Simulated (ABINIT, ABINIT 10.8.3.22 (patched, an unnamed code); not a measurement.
# Quasiparticle gap of H (Cmce) in ABINIT

Wanted: ground state, empty states, screening and self-energy for H (Cmce).

Method: PBEsol and many-body steps on it, plane waves, in ABINIT 10.8.3.22 (patched build).

### 1. Set-up

It takes space group Cmce (No. 64, orthorhombic). The conventional cell has a = 5.247 Å, b = 5.134 Å, c = 4.142 Å, α = 90.00°, β = 90.00°, γ = 90.00°. Nearest to H lie 1 H at 0.74 Å.

Coordinates:

```cif
data_structure
_symmetry_space_group_name_H-M 'Cmce'
_symmetry_Int_Tables_number 64
_cell_length_a 5.2470
_cell_length_b 5.1338
_cell_length_c 4.1418
_cell_angle_alpha 90.000
_cell_angle_beta 90.000
_cell_angle_gamma 90.000
_cell_volume 111.57
loop_
_atom_site_label
_atom_site_type_symbol
_atom_site_symmetry_multiplicity
_atom_site_Wyckoff_symbol
_atom_site_fract_x
_atom_site_fract_y
_atom_site_fract_z
_atom_site_occupancy
H1 H 8 f 0.50000 0.54670 0.06851 1
```

The cell and positions are those that the Materials Project relaxed with its own functionals (PBE, PBE+U or r2SCAN), kept fixed.

### 2. Ground state

This step: ABINIT 10.8.3.22 (patched build); DFT, PBEsol, plane waves, norm-conserving pseudopotentials.

The ground-state density comes first.

The input, run.abi:

```
acell 3*1.0 Angstrom
rprim 
  2.623481379900 -2.566904816800 0.000000000000
  2.623481379900 2.566904816800 0.000000000000
  0.000000000000 0.000000000000 4.141818000000
ntypat 1
znucl 1
natom 4
typat 1 1 1 1
xred 
  0.953295630000 0.046704370000 0.068508890000
  0.453295630000 0.546704370000 0.431491110000
  0.546704370000 0.453295630000 0.568508890000
  0.046704370000 0.953295630000 0.931491110000
pp_dirpath "pseudos"
pseudos "H.upf"
ecut 32
ngkpt 6 6 6
nshiftk 1
shiftk 0 0 0
kptopt 1
chksymbreak 0
nband 8
occopt 1
tolvrs 1e-10
nstep 60
prtwf 0
optforces 0
optstress 0
indata_prefix "in"
outdata_prefix "out"
tmpdata_prefix "tmp"
```

Command:

```sh
abinit run.abi > log
```

Numbers of over 12 decimals in the logs are rounded to 6 here.

Log:

```text
.Version 10.8.3.22 of ABINIT. v10.8.2 released Aug 2026.

 Symmetries : space group Cm c a (# 64); Bravais oC (1-face-center ortho.)
================================================================================
 Values of the parameters that define the memory need of the present run
     intxc =       0    ionmov =       0      iscf =       7    lmnmax =       3
     lnmax =       3     mgfft =      40  mpssoang =       2    mqgrid =    3001
     natom =       4  nloc_mem =       1    nspden =       1   nspinor =       1
    nsppol =       1      nsym =       8    n1xccc =       0    ntypat =       1
    occopt =       1   xclevel =       2
-    mband =           8        mffmem =           1         mkmem =          52
       mpw =        3277          nfft =       51840          nkpt =          52
================================================================================
  Rough estimation (10% accuracy) of disk space for files :
================================================================================

--------------------------------------------------------------------------------
------------- Echo of variables that govern the present computation ------------
--------------------------------------------------------------------------------
 -outvars: echo values of preprocessed input variables --------
            acell      1.8897261259E+00  1.8897261259E+00  1.8897261259E+00 Bohr

      chksymbreak           0
             ecut      3.20000000E+01 Hartree
-          fftalg         112

              ixc     -116133
              kpt      0.00000000E+00  0.00000000E+00  0.00000000E+00
                       1.66666667E-01  0.00000000E+00  0.00000000E+00
                       3.33333333E-01  0.00000000E+00  0.00000000E+00
                       5.00000000E-01  0.00000000E+00  0.00000000E+00
                       1.66666667E-01  1.66666667E-01  0.00000000E+00
                       3.33333333E-01  1.66666667E-01  0.00000000E+00
                       5.00000000E-01  1.66666667E-01  0.00000000E+00
                      -3.33333333E-01  1.66666667E-01  0.00000000E+00
                      -1.66666667E-01  1.66666667E-01  0.00000000E+00
   [... 39 further rows ...]
                       3.33333333E-01  3.33333333E-01  5.00000000E-01
                       5.00000000E-01  3.33333333E-01  5.00000000E-01
                       outvar_i_n : Printing only first  50 k-points.
         kptrlatt        6    0    0      0    6    0      0    0    6
          kptrlen      4.16160246E+01
P           mkmem          52
            natom           4
            nband           8
            ngfft          36      36      40
             nkpt          52
            nstep          60
             nsym           8
           ntypat           1
              occ      2.000000  2.000000  0.000000  0.000000  0.000000  0.000000
                       0.000000  0.000000
        optforces           0
        optstress           0
            prtwf           0
            rprim      2.6234813799E+00 -2.5669048168E+00  0.0000000000E+00
[...]
spgroup          64

           tolvrs      1.00000000E-10

             xred      9.5329563000E-01  4.6704370000E-02  6.8508890000E-02
[...]
znucl        1.00000

================================================================================

 chkinp: Checking input parameters for consistency.

================================================================================
== DATASET  1 ==================================================================
-   mpi_nproc: 1, omp_nthreads: -1 (-1 if OMP is not activated)

--- !DatasetInfo
iteration_state: {dtset: 1, }
dimensions: {natom: 4, nkpt: 52, mband: 8, nsppol: 1, nspinor: 1, nspden: 1, mpw: 3277, }
cutoff_energies: {ecut:  32.0, pawecutdg:  -1.0, }
electrons: {nelect:   4.00000000E+00, charge:   0.00000000E+00, occopt:   1.00000000E+00, tsmear:   1.00000000E-02, }

 Real(R)+Recip(G) space primitive vectors, cartesian coordinates (Bohr,Bohr^-1):
 R(1)=  4.9576613 -4.8507471  0.0000000  G(1)=  0.1008540 -0.1030769  0.0000000
 R(2)=  4.9576613  4.8507471  0.0000000  G(2)=  0.1008540  0.1030769  0.0000000
 R(3)=  0.0000000  0.0000000  7.8269017  G(3)=  0.0000000  0.0000000  0.1277645
 Unit cell volume ucvol=  3.7644832E+02 bohr^3
 Angles (23,13,12)=  9.00000000E+01  9.00000000E+01  8.87509716E+01 degrees

 getcut: wavevector=  0.0000  0.0000  0.0000  ngfft=  36  36  40
         ecut(hartree)=     32.000   => boxcut(ratio)=   2.00692

--- Pseudopotential description ------------------------------------------------
- H Generated using ONCVPSP code by D. R. Hamann
-  1.00000   1.00000  180301                  znucl, zion, pspdat
12 -116133 1 -1 1180                          pspcod,pspxc,lmax,lloc,mmax
     nproj     2     1
  pspatm : epsatm=    0.35585368
         --- l  ekb(1:nproj) -->
[...]
1   -0.494138
 pspatm: atomic psp has been read  and splines computed

   5.69365882E+00                                ecore*ucvol(ha*bohr**3)
--------------------------------------------------------------------------------

_setup2: Arith. and geom. avg. npw (full set) are    3255.014    3255.002

================================================================================

--- !BeginCycle
iteration_state: {dtset: 1, }
solver: {iscf: 7, nstep: 60, nline: 4, wfoptalg: 0, }
tolerances: {tolvrs: 1.00E-10, }

     iter   Etot(hartree)      deltaE(h)  residm     vres2
 ETOT  1  -2.281030    -2.281E+00 3.172E-02 6.771E+01
 ETOT  2  -2.295163    -1.413E-02 7.461E-04 3.067E+00
 ETOT  3  -2.295189    -2.551E-05 3.320E-05 2.081E-01
 ETOT  4  -2.295192    -3.436E-06 2.648E-06 2.479E-03
 ETOT  5  -2.295192    -6.339E-08 2.888E-07 4.447E-05
 ETOT  6  -2.295192    -1.107E-09 3.135E-08 4.263E-07
 ETOT  7  -2.295192    -3.287E-12 3.699E-09 1.800E-08
 ETOT  8  -2.295192    -1.550E-13 4.772E-10 3.117E-10
 ETOT  9  -2.295192    -5.196E-14 5.496E-11 8.129E-12

 At SCF step    9       vres2   =  8.13E-12 < tolvrs=  1.00E-10 =>converged.

--- !ResultsGS
iteration_state: {dtset: 1, }
comment   : Summary of ground state results
lattice_vectors:
- [  4.9576613,  -4.8507471,   0.0000000, ]
- [  4.9576613,   4.8507471,   0.0000000, ]
- [  0.0000000,   0.0000000,   7.8269017, ]
lattice_lengths: [   6.93600,    6.93600,    7.82690, ]
lattice_angles: [ 90.000,  90.000,  88.751, ] # degrees, (23, 13, 12)
lattice_volume:   3.7644832E+02
convergence: {deltae: -5.196E-14, res2:  8.129E-12, residm:  5.496E-11, diffor:  0.000E+00, }
etotal    :  -2.29519204E+00
entropy   :   0.00000000E+00
fermie    :  -3.06689192E-01
cartesian_stress_tensor: null
pressure_GPa: null
xred      :
- [  9.5330E-01,   4.6704E-02,   6.8509E-02,  H]
- [  4.5330E-01,   5.4670E-01,   4.3149E-01,  H]
- [  5.4670E-01,   4.5330E-01,   5.6851E-01,  H]
- [  4.6704E-02,   9.5330E-01,   9.3149E-01,  H]
cartesian_forces: null
force_length_stats: {min: null, max: null, mean: null, }

 Integrated electronic density in atomic spheres:
 ------------------------------------------------
 Atom  Sphere_radius  Integrated_density
[...]
4        2.00000          1.49183543
================================================================================

 ----iterations are completed or convergence reached----

 Mean square residual over all n,k,spin=   13.532E-14; max=  54.963E-12
 reduced coordinates (array xred) for    4 atoms
       0.953295630000      0.046704370000      0.068508890000
       0.453295630000      0.546704370000      0.431491110000
       0.546704370000      0.453295630000      0.568508890000
       0.046704370000      0.953295630000      0.931491110000
 rms dE/dt=  0.0000E+00; max dE/dt=  0.0000E+00; dE/dt below (all hartree)
    1       0.000000000000      0.000000000000      0.000000000000
    2       0.000000000000      0.000000000000      0.000000000000
    3       0.000000000000      0.000000000000      0.000000000000
    4       0.000000000000      0.000000000000      0.000000000000

 cartesian coordinates (angstrom) at end:
    1      2.623481    -2.327133     0.283751
    2      2.623481     0.239771     1.787158
    3      2.623481    -0.239771     2.354660
    4      2.623481     2.327133     3.858067
 length scales=  1.889726125908  1.889726125908  1.889726125908 bohr
              =  1.000000000000  1.000000000000  1.000000000000 angstroms
 prteigrs : about to open file out_EIG
 Fermi (or HOMO) energy (hartree) =  -0.30669   Average Vxc (hartree)=  -0.17992
 Eigenvalues (hartree) for nkpt=  52  k points:
 kpt#   1, nband=  8, wtk=  0.00463, kpt=  0.0000  0.0000  0.0000 (reduced coord)
  -0.37352   -0.30669    0.10854    0.15654    0.17345    0.25001    0.26008    0.31380
 prteigrs : prtvol=0 or 1, do not print more k-points.

--- !EnergyTerms
iteration_state     : {dtset: 1, }
comment             : Components of total free energy in Hartree
kinetic             :  2.19603137963947E+00
hartree             :  8.27909595030959E-01
xc                  : -1.33534534985806E+00
Ewald energy        : -5.48518012106261E-01
psp_core            :  1.51246759807099E-02
local_psp           : -3.06200997318263E+00
non_local_psp       : -3.88384354682023E-01
total_energy        : -2.29519203917783E+00
total_energy_eV     : -6.24553570867688E+01
band_energy         : -1.32834635874392E+00

== END DATASET(S) ==============================================================
================================================================================

 -outvars: echo values of variables after computation  --------
           etotal     -2.2951920392E+00
            nband           8
             nkpt          52
          spgroup          64
 [... the other variables as echoed above ...]

 Calculation completed.
```

It took 19 s on 1 MPI rank of Intel Xeon Platinum 8375C at 2.90GHz (Ice Lake), shared host; peak memory 0.09 GiB.

Numbers from this step:

| Property | Result |
| --- | --- |
| total energy | -62.4554 eV |
| gap | 9.148 eV |
| k of the valence top | 0, 0, 0 |
| k of the conduction bottom | 0.5, 0, 0.5 |
| least direct gap | 9.771 eV |

The gap is indirect, with the least direct gap 0.62 eV higher.

(Part 1 of 3 ends here.)

[Paths, hosts, dates, memory and timing lines, banners, echoed tables and standing remarks are left out of the program output.]

[Logs are printed without paths, hosts, clocks, repeated set-up lines and the standing remarks that a program may print on its own settings, such as how far it seeks lower states.]

[Runs of the session that timed out or met a known fault of the program may be left out.]

[Hosts, paths, dates, database ids (printed as entryN), source tags and the programs' standing remarks are cut or masked in the printed files.]

[G0W0 gaps are taken among the corrected bands and points alone; a level outside them can change the order at an edge.]

[Where the unnamed code stands beside ABINIT at settings called matched, ABINIT's density can come from a denser mesh and the files from another edition; pairs whose starting gaps differed by over 0.03 eV were left out, so agreement reads better than it is.]
